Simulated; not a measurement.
## Optical spectrum of Ga2SO (model structure), level by level

Aim: to see which settings the spectrum of Ga2SO (model structure) depends on, and what each costs. The cell was made here by substitution or stacking, whether or not such a phase is known.

Program: an electronic-structure code. Level of theory: DFT, PBE, plane-wave PAW, default files, scalar-relativistic, independent-particle optical response without local fields. Results are calculated unless marked as measured.

## 1. Starting point

The cell holds 4 atoms: 2 Ga, 1 S and 1 O. Its edges and angles: a = 3.325 Å, b = 3.325 Å, c = 32.229 Å, α = 90.0°, β = 90.0°, γ = 60.0°. The S of the upper face replaced by O in a single layer of GaS. Vacuum lies along c. The height across the vacuum is the one that the program set for its solve, not the one typed.

## 2. Relaxation

Spectra hang on bond lengths, so the cell is first brought to its minimum.

This step: DFT, PBE, plane-wave PAW, default files, scalar-relativistic, relaxation.

Input file input.yaml:

```yaml
crystal:
  lattice:
    - [3.32504061, 0.0, 0.0]
    - [1.66252031, 2.87956963, 0.0]
    - [0.0, 0.0, 20.56739631]
  atoms:
    - { symbol: Ga, position: [0.66666667, 0.66666667, 0.55464821] }
    - { symbol: Ga, position: [0.66666667, 0.66666667, 0.44535179] }
    - { symbol: S, position: [0.33333333, 0.33333333, 0.39754954] }
    - { symbol: O, position: [0.0, 0.0, 0.60245046] }
  periodic: [true, true, false]
kpoints:
  mp_grid: { grid: [9, 9, 1] }
scf:
  occupations: { method: fermi_dirac, width: 0.05 }
hamiltonian:
  xc: pbe
  pseudopotentials: { kind: paw }
output:
  forces: true
  stress: true
relax:
  f_tol: 0.02
  max_steps: 50
  cell: {}
```

The run is started by

```console
$ dft run input.yaml --threads 4 --pin off --max-ram 8192MiB --backend cpu --events-out ev --progress --plain --runs-dir out
```

Numbers of over 12 decimals in the logs are rounded to 6 here.

The log of the run:

```text
[...]
cell:  # Å, volume = 318.0061 Å³
    - [3.375453, -2.930518349693276e-9, 0]
    - [1.687726, 2.923228, 0]
    - [0, 0, 32.228557]
  atoms:
    - { symbol: Ga, position: [0.666667, 0.666667, 0.362529] }
    - { symbol: Ga, position: [0.666667, 0.666667, 0.285471] }
    - { symbol: S, position: [0.333333, 0.333333, 0.248243] }
    - { symbol: O, position: [-2.422550403003085e-19, -1.4708403167720014e-17, 0.380102] }
[key lines of the parts left out:]
SCF converged after 7 iterations
Free energy (F): -9036.743265 eV
Fermi energy:    -5.359744 eV
P = ½ c Tr σ = 0.0071 N/m
```

It took 16 s on 4 threads of AMD EPYC 7R13 (Zen 3), shared host; peak memory 0.65 GiB.

With the open boundary the program solves in a cell lengthened to 32.2 Å along the normal; volumes below are of that cell.

Step by step:

```csv
step,energy less that of the first step (eV),largest force component (eV/Å),volume (Å³)
1,0.0000,5.2319,308.58
2,-1.1200,1.0137,321.70
3,-1.1851,0.2376,317.50
4,-1.1880,0.0504,317.50
5,-1.1881,0.0035,317.69
6*,-1.1912,0.0036,317.69
7,-1.1912,0.0006,318.01
8*,-1.1913,0.0006,318.01
```

Relaxation steps marked * repeat the geometry before them on a plane-wave basis chosen anew for their cell, so energy and pressure can jump there.

The run keeps the 6 symmetry operations that it works with, so distortions that break them were not tested.

```csv
cell as run,before,after,change
a (Å),3.325,3.375,+1.5 %
b (Å),3.325,3.375,+1.5 %
```

The atoms that moved most (Å, along periodic axes as changes of fractional coordinates times the final cell, across vacuum about the mean position):

```csv
atom,dx,dy,dz,length
Ga1,0.000,0.000,0.276,0.276
S3,0.000,0.000,-0.176,0.176
O4,0.000,0.000,-0.141,0.141
Ga2,0.000,0.000,0.041,0.041
```

Final coordinates:

```xyz
4
Lattice="3.3755 0.0000 0.0000 1.6877 2.9232 0.0000 0.0000 0.0000 32.2286" Properties=species:S:1:pos:R:3
Ga    3.3755    1.9488   11.6838
Ga    3.3755    1.9488    9.2003
S     1.6877    0.9744    8.0005
O     0.0000    0.0000   12.2501
```

The relaxation ends with a largest force component of 5.7e-4 eV/Å.

## 3. Spectrum

With the density converged, the vertical transitions are summed over the zone.

This step: DFT, PBE, plane-wave PAW, default files, scalar-relativistic, independent-particle optical response without local fields.

Input file input.yaml:

```yaml
crystal:
  lattice:
    - [3.3754525821, -2.9e-09, 0.0]
    - [1.6877262936, 2.9232276839, 0.0]
    - [0.0, 0.0, 32.2285568518]
  atoms:
    - { symbol: Ga, position: [0.6666666667, 0.6666666667, 0.3625294122] }
    - { symbol: Ga, position: [0.6666666667, 0.6666666667, 0.2854713962] }
    - { symbol: S, position: [0.3333333333, 0.3333333333, 0.2482432811] }
    - { symbol: O, position: [0.0, 0.0, 0.3801020035] }
  periodic: [true, true, false]
kpoints:
  mp_grid: { grid: [9, 9, 1] }
scf:
  occupations: { method: fixed }
hamiltonian:
  xc: pbe
  pseudopotentials: { kind: paw }
output:
  optics:
    e_range: [0, 10]
    de: 0.05
    sigma: 0.1
    nscf_kmesh: { grid: [18, 18, 1] }
    bands: { spectra_wanted_up_to: 10 }
```

The log of the run:

```text
[...]
Crystal: 4 atoms, lattice volume = 318.006 Å³
Basis set: ecut = 420 eV, 6263 PW (Γ)
Bands: 23, of which v1, the nominal top of the filled ones, is band 19 counted from 1 (18 counted from 0)
[...]
k-points: 12 of 81 (time reversal used)
[...]
SCF 1 converged in 12 iterations: F = -9036.743299 eV  dr2 = 2.13e-12
[...]
SCF converged after 12 iterations
Free energy (F): -9036.743299 eV
[...]
Fermi energy:    -6.068214 eV
[...]
(head of the table of spectra)
# eps_inf(xx yy zz) = 2.365739 2.365739 2.306877
# eps_inf_bands = all
# eps_inf_summed_bands(xx yy zz) = 2.333403 2.333403 2.269490
# eps_inf_completed(xx yy zz) = 2.365739 2.365739 2.306877
# k_sum = mesh_cells
# eps2_relative_error = 0.0011
# eps_inf_relative_error = 0.0041
# f_sum_n_eff(xx yy zz) = 13.673395 13.673395 12.878983 of n_electrons = 38.000000
# f_sum_n_eff_momentum_only(xx yy zz) = 15.086664 15.086664 14.186093
# n_bands = 45
# n_bands_set_by = photon_energy
# valid_up_to_ev = 14.380026
# evaluated_top_ev = 35.150000
# all_electron_strengths = true
# band_completion = completed
# lanczos_steps = 9
# wanted_up_to_ev = 10.000000
# change_inside_cells = 0.0003 (estimated)
```

The job ended after 44 s (4 threads; peak memory 1.3 GiB).

Numbers from this step:

```
static polarisability along x                         : 3.503 Å
onset (0.5 % absorbance, or the direct gap if higher) : 2.291 eV
strongest absorbance peak                             : 6.190 eV
peak absorbance                                       : 25.87 %
least direct gap on the mesh                          : 1.378 eV
bands summed                                          : 45
spectra valid up to                                   : 14.38 eV
program's estimate of the k-sum error in Im epsilon   : 0.11 %
electrons in the f-sum                                : 13.67
```

The absorbance of the free sheet, E ∥ x or y has structure finer than the step of the table below, so its rows give means over 0.5 eV, whole bins alone (the curve runs from 0 to 10 eV). Peaks (eV: height): 4.20: 14.1, 6.20: 25.8.

The absorbance of the free sheet, E ∥ x or y by photon energy; means over each step:

photon energy (eV), absorbance of the free sheet, E ∥ x or y (%) and a bar:
```
      1.0        0.0 
      1.5        0.3 
      2.0        0.2 
      2.5        1.6 ##
      3.0        3.0 ####
      3.5        5.9 ########
      4.0        8.9 ############
      4.5        7.1 #########
      5.0       10.2 #############
      5.5       18.4 ########################
      6.0       22.9 ##############################
      6.5       18.1 ########################
      7.0       17.0 ######################
      7.5       15.0 ####################
      8.0       11.9 ################
      8.5       10.0 #############
      9.0       10.0 #############
      9.5        9.5 ############
```

## 4. Spin-orbit coupling

Spin-orbit coupling splits p, d and f bands, most on heavy atoms, and doubles the states to solve for.

This step: DFT, PBE, plane-wave PAW, default files, with spin-orbit coupling, independent-particle optical response without local fields.

input.yaml, as its differences from that of step 3:

```diff
@@ -17,3 +17,6 @@
   xc: pbe
-  pseudopotentials: { kind: paw }
+  pseudopotentials: { kind: paw_fr }
+magnetization:
+  noncollinear: true
+  spin_orbit: true
 output:
```

The log of the run:

```text
[...]
Crystal: 4 atoms, lattice volume = 318.006 Å³
Basis set: ecut = 420 eV, 6263 PW (Γ)
Bands: 46, of which v1, the nominal top of the filled ones, is band 38 counted from 1 (37 counted from 0)
[...]
k-points: 12 of 81 (time reversal used)
[...]
SCF 1 converged in 14 iterations: F = -9036.910005 eV  dr2 = 5.49e-12
[...]
SCF converged after 14 iterations
Magnetization: |M| = 0.0000 μB,  M = (+0.0000, +0.0000, +0.0000) μB
[...]
Free energy (F): -9036.910005 eV
[...]
Fermi energy:    -6.031252 eV
[...]
(head of the table of spectra)
# eps_inf(xx yy zz) = 2.366097 2.366097 2.306815
# eps_inf_bands = all
# eps_inf_summed_bands(xx yy zz) = 2.333410 2.333410 2.268931
# eps_inf_completed(xx yy zz) = 2.366097 2.366097 2.306815
# k_sum = mesh_cells
# eps2_relative_error = 0.0013
# eps_inf_relative_error = 0.0041
# f_sum_n_eff(xx yy zz) = 13.642044 13.642044 12.835271 of n_electrons = 38.000000
# f_sum_n_eff_momentum_only(xx yy zz) = 15.055561 15.055561 14.136686
# n_bands = 89
# n_bands_set_by = photon_energy
# valid_up_to_ev = 14.362706
# evaluated_top_ev = 35.100000
# all_electron_strengths = true
# band_completion = completed
# lanczos_steps = 9
# wanted_up_to_ev = 10.000000
# change_inside_cells = 0.0003 (estimated)
```

Run time: 4.5 min. Hardware: 4 threads; peak memory 3 GiB.

Numbers from this step:

```
static polarisability along x                         : 3.504 Å
onset (0.5 % absorbance, or the direct gap if higher) : 2.286 eV
peak absorbance                                       : 25.85 %
least direct gap on the mesh                          : 1.342 eV
bands summed                                          : 89
spectra valid up to                                   : 14.36 eV
program's estimate of the k-sum error in Im epsilon   : 0.13 %
electrons in the f-sum                                : 13.64
```

The absorbance of the free sheet has structure finer than the step of the table below, so its rows give means over 0.5 eV, whole bins alone (the curve runs from 0 to 10 eV). Peaks (eV: height): base run 4.20: 14.1, 6.20: 25.8; spin-orbit coupling 4.20: 14.1, 6.20: 25.8.

The runs together. Absorbance of the free sheet against photon energy; means over each step:

```csv
photon energy (eV),base run (%),spin-orbit coupling (%)
1.0,0.00122,0.00201
1.5,0.309,0.308
2.0,0.227,0.232
2.5,1.60,1.60
3.0,3.03,3.04
3.5,5.92,5.92
4.0,8.92,8.91
4.5,7.06,7.08
5.0,10.2,10.2
5.5,18.4,18.4
6.0,22.9,22.8
6.5,18.1,18.3
7.0,17.0,16.8
7.5,15.0,15.0
8.0,11.9,11.9
8.5,9.95,9.97
9.0,9.99,9.95
9.5,9.45,9.47
```

The static polarisability stays at 3.50 Å, the least direct gap goes from 1.38 to 1.34 eV, the onset stays at 2.29 eV and the strongest peak stays at 6.19 eV, at 6.2 times the base run's time.

## 5. One more variant

In this try the input is made faulty on purpose, to show what that does.

This step: DFT, PBE, plane-wave PAW, default files, scalar-relativistic, independent-particle optical response without local fields.

input.yaml, as its differences from that of step 4:

```diff
@@ -15,8 +15,7 @@
   occupations: { method: fixed }
+  max_iter: 2
+  convergence: { accept_max_iter: true }
 hamiltonian:
   xc: pbe
-  pseudopotentials: { kind: paw_fr }
-magnetization:
-  noncollinear: true
-  spin_orbit: true
+  pseudopotentials: { kind: paw }
 output:
```

The log of the run:

```text
Warning: scf.convergence.dr2_threshold = 1e-7 eV is looser than 1e-11 eV, the default for `output.optics` on PAW and all-electron files, and scf.convergence.accept_max_iter lets an SCF close with it unmet: empty levels that such a close leaves unsettled move lines of the spectra; remove scf.convergence.accept_max_iter, and set scf.convergence.dr2_threshold to the tightest value that every SCF of the run reaches
settings of this run that can trade accuracy for cost: scf.convergence.accept_max_iter: true. Do not mix this run's numbers with those of runs without the same settings; the input reference describes each key
Engine: dft, x86_64-unknown-linux-gnu
Pseudopotentials: kind: paw
Pseudopotential: Ga, paw, valence charge 13, recommended cutoff 420 eV (normal), Ga.paw
Pseudopotential: S, paw, valence charge 6, recommended cutoff 420 eV (normal), S.paw
Pseudopotential: O, paw, valence charge 6, recommended cutoff 420 eV (normal), O.paw
Functional definition: PBE
  parameter kappa = 0.804
  parameter beta = 0.066725
  exchange = pbe_x(kappa = kappa, mu = beta*pi^2/3)
  correlation = pbe_c(beta = beta)
Crystal: 4 atoms, lattice volume = 318.006 Å³
Basis set: ecut = 420 eV, 6263 PW (Γ)
Bands: 23, of which v1, the nominal top of the filled ones, is band 19 counted from 1 (18 counted from 0)
Symmetry: 6 space group operations
Space group: P3m1 (ITA 156), of the structure as read, at distance tolerance 6.8e-5 Å
k-points: 12 of 81 (time reversal used)
Non-local potential: Ga, projectors of the file, l = 0: 2, l = 1: 2, l = 2: 3, l = 3: 1
Non-local potential: S, projectors of the file, l = 0: 2, l = 1: 2, l = 2: 2
Non-local potential: O, projectors of the file, l = 0: 2, l = 1: 2, l = 2: 1
PAW form: soft (Blöchl's): semilocal exchange-correlation on the pseudo side does not see the compensation charge
PAW one-centre angular grid: Ga, 590 points (default); XC on 64 Gauss nodes
PAW one-centre angular grid: S, 110 points (default); XC on 64 Gauss nodes
PAW one-centre angular grid: O, 110 points (default); XC on 64 Gauss nodes
Initial density: superposition of atomic densities (neutral atoms: chi_scale 0, normalization atom), corrected by the library's trained network
Initial wavefunctions: pseudopotential atomic-orbital guess
Functional: x = pbe(κ = 0.804, μ = 0.219515), c = pbe(β = 0.066725)
SCF iter   1: F=—  HF=-9036.748247 eV  |F-HF|=—  |Δ(HF+E_count)|=         —  Δρ=1.91e-3  dr2=4.41e-2  ethr=1.77e-3  ⟨swp⟩=14.3  Hψ=4147  notcnv=0
preconditioner: auto → Resta (q_TF=auto, 1.915 Å⁻¹)  ε∞=1.8  [insulator: Δε(μ)=1.267 eV  Ē_g=14.761 eV  n_scr=18 (ndim 8)  ℏωp=12.8 eV  f_vac=0.760  ε∞_Penn≈1.8  vacuum switching on, ρ_ref=1.6e-2 e/Å³]
SCF iter   2: F=-9036.659796 eV  HF=-9036.753682 eV  |F-HF|=9.39e-2  |Δ(HF+E_count)|=   5.43e-3  Δρ=1.84e-3  dr2=9.74e-2  ethr=1.16e-4  ⟨swp⟩=10.6  Hψ=2147  notcnv=0
stopped at the declared iteration budget: scf.max_iter = 2 spent with dr2 = 9.7e-2 eV against the standard gate 1.0e-7 eV (scf.convergence.accept_max_iter; the run is reported unconverged — every observable carries the unconverged density's error)
SCF 1 stopped at its iteration budget after 2 iterations (unconverged): F = -9036.659796 eV  dr2 = 9.74e-2
  greatest PAW one-centre occupation: 0.996 electrons in one spin orbital (limit 2), on the Ga atom at site 0 (counted from 0), in its partial waves of l = 2
NSCF: frozen V_eff on 37 k-points
NSCF: frozen V_eff on 1 k-points
[...]
output.optics: what the bands over the 45 summed would add to eps1, eps2 and the energy-loss function is held between a lower and an upper bound (9 Lanczos steps). eps1, eps2 and their loss function (loss_summed_bands) are given on every row as the summed bands alone make them. Along an axis, on a row where the two bounds hold the loss function to about 1 % of the greater of itself and 0.5 % of |1/eps|, its cell (loss_completed) is given, with the completed eps1 and eps2 that it is formed of (a cell that is left empty reads nan in the table and null in the record). The two bounds hold it so along every axis on all 201 rows up to 10.000 eV. [rest of the remark cut]
SCF stopped at the declared iteration budget after 2 iterations (unconverged)
Free energy (F): -9036.659796 eV
Harris-Foulkes:  -9036.753682 eV  (|F-HF|=9.39e-2)
Internal energy: -9036.659796 eV  (E = F + TS)
E sigma→0 (E₀):  -9036.659796 eV
Fermi energy:    -6.301493 eV
--- Per-component energies (eV) ---
  E_band       = -615.011652
  E_kinetic    = 510.742773
  E_local      = -86085.031077  (includes V_loc(G=0)·N_el)
  E_nonlocal   = 929.509137
  E_hartree    = 42588.129324
  E_xc         = -307.454646
  E_vxc        = -295.457341  (∫ρ·V_xc dr)
  E_paw        = -4739.560578  (= ΣΔE_a)
  E_vpaw       = -869.035910  (= ΣTr[D̂ρ^β])
  E_aug_tail   = 0.002108  (compensation charges beyond the density's cutoff)
  E_ewald      = 38067.003162
  E_smearing   = -0.000000  (= −TS)
  E_closure    = -0.000000  (closes the sum)
  Σ components = -9036.659796   (vs F -9036.659796, Δ=0.00e0)
--- Band table (eV; the first three rows and the last of 12) ---
  k-point 0: bands = [... 15 lower, -8.5259, -6.9969, -6.3015, -6.3015, -4.6914, -1.4106, -0.5680, -0.2783]
  k-point 1: bands = [... 15 lower, -8.6375, -7.2474, -6.6686, -6.5226, -4.2742, -0.9269, -0.4738, -0.1605]
  k-point 2: bands = [... 15 lower, -8.9087, -8.6330, -7.0076, -6.3642, -3.4624, -1.6771, -0.5795, 0.1888]
  k-point 11: bands = [... 15 lower, -10.2893, -8.2362, -8.1909, -7.0025, -2.7998, -1.8277, -1.5891, 0.5524]
  the weakly bound empty levels are not read free of the cell's end (unsolved_band_table)
settings of this run that can trade accuracy for cost: scf.convergence.accept_max_iter: true. Do not mix this run's numbers with those of runs without the same settings; the input reference describes each key
```

It took 34 s on 4 threads; peak memory 1.2 GiB.

The run stopped without converging, so none of its numbers is a property of the system.

The fault put into the input: a ground state stopped after two or three iterations (scf.convergence = {"accept_max_iter": true}).

The base run's input doesn't have this fault.

## 6. Sum at the mesh points, 16×16×1

Without k·p interpolation the sum runs over the mesh points alone, as most programs do it; it is cheaper and noisier.

input.yaml, as its differences from that of step 5:

```diff
@@ -15,4 +15,2 @@
   occupations: { method: fixed }
-  max_iter: 2
-  convergence: { accept_max_iter: true }
 hamiltonian:
@@ -25,3 +23,4 @@
     sigma: 0.1
-    nscf_kmesh: { grid: [18, 18, 1] }
+    nscf_kmesh: { grid: [16, 16, 1] }
+    kdotp_interpolation: "off"
     bands: { spectra_wanted_up_to: 10 }
```

The log of the run:

```text
[...]
Crystal: 4 atoms, lattice volume = 318.006 Å³
Basis set: ecut = 420 eV, 6263 PW (Γ)
Bands: 23, of which v1, the nominal top of the filled ones, is band 19 counted from 1 (18 counted from 0)
[...]
k-points: 12 of 81 (time reversal used)
[...]
SCF 1 converged in 12 iterations: F = -9036.743299 eV  dr2 = 2.13e-12
[...]
SCF converged after 12 iterations
Free energy (F): -9036.743299 eV
[...]
Fermi energy:    -6.068214 eV
[...]
(head of the table of spectra)
# eps_inf(xx yy zz) = 2.366453 2.366453 2.306975
# eps_inf_bands = all
# eps_inf_summed_bands(xx yy zz) = 2.334070 2.334070 2.269551
# eps_inf_completed(xx yy zz) = 2.366453 2.366453 2.306975
# k_sum = mesh_points (output.optics.kdotp_interpolation: off)
# eps_inf_relative_error = 0.0020
# f_sum_n_eff(xx yy zz) = 13.670550 13.670550 12.876781 of n_electrons = 38.000000
# f_sum_n_eff_momentum_only(xx yy zz) = 15.085570 15.085570 14.185063
# n_bands = 45
# n_bands_set_by = photon_energy
# valid_up_to_ev = 14.482099
# evaluated_top_ev = 34.900000
# all_electron_strengths = true
# band_completion = completed
# lanczos_steps = 9
# wanted_up_to_ev = 10.000000
```

Wall time 17 s (4 threads); peak memory 0.95 GiB.

This step gave:

* least direct gap on the mesh: 1.378 eV
* bands summed: 45
* spectra valid up to: 14.48 eV
* electrons in the f-sum: 13.67

The sum runs over mesh points 0.13 Å⁻¹ apart with no interpolation, so peaks are partly noise of the mesh and static values carry its error.

The absorbance of the free sheet has structure finer than the step of the table below, so its rows give means over 0.5 eV, whole bins alone (the curve runs from 0 to 10 eV). Peaks (eV: height): base run 4.20: 14.1, 6.20: 25.8; sum at the mesh points, 16×16×1 4.20: 13.0, 5.50: 20.7, 5.80: 22.9, 6.25: 29.1, 7.25: 22.2, 7.65: 18.1, 8.15: 14.7.

The runs together. The absorbance of the free sheet by photon energy; means over each step:

```csv
photon energy (eV),base run (%),"sum at the mesh points, 16×16×1 (%)"
0.5,0,0
1.0,0.00122,0.00403
1.5,0.309,0.305
2.0,0.227,0.271
2.5,1.60,1.57
3.0,3.03,2.97
3.5,5.92,6.16
4.0,8.92,8.49
4.5,7.06,7.48
5.0,10.2,9.87
5.5,18.4,18.8
6.0,22.9,21.5
6.5,18.1,19.0
7.0,17.0,15.7
7.5,15.0,16.0
8.0,11.9,11.5
8.5,9.95,9.51
9.0,9.99,9.86
9.5,9.45,9.53
```

The static polarisability stays at 3.50 Å and the least direct gap stays at 1.38 eV, in 39 % of the base run's time.

(Continued in part 2 of 2.)

[Logs are printed without paths, hosts, clocks, repeated set-up lines and the standing remarks that a program may print on its own settings, such as how far it seeks lower states.]

[Hosts, paths, dates, database ids (printed as entryN), source tags and the programs' standing remarks are cut or masked in the printed files.]
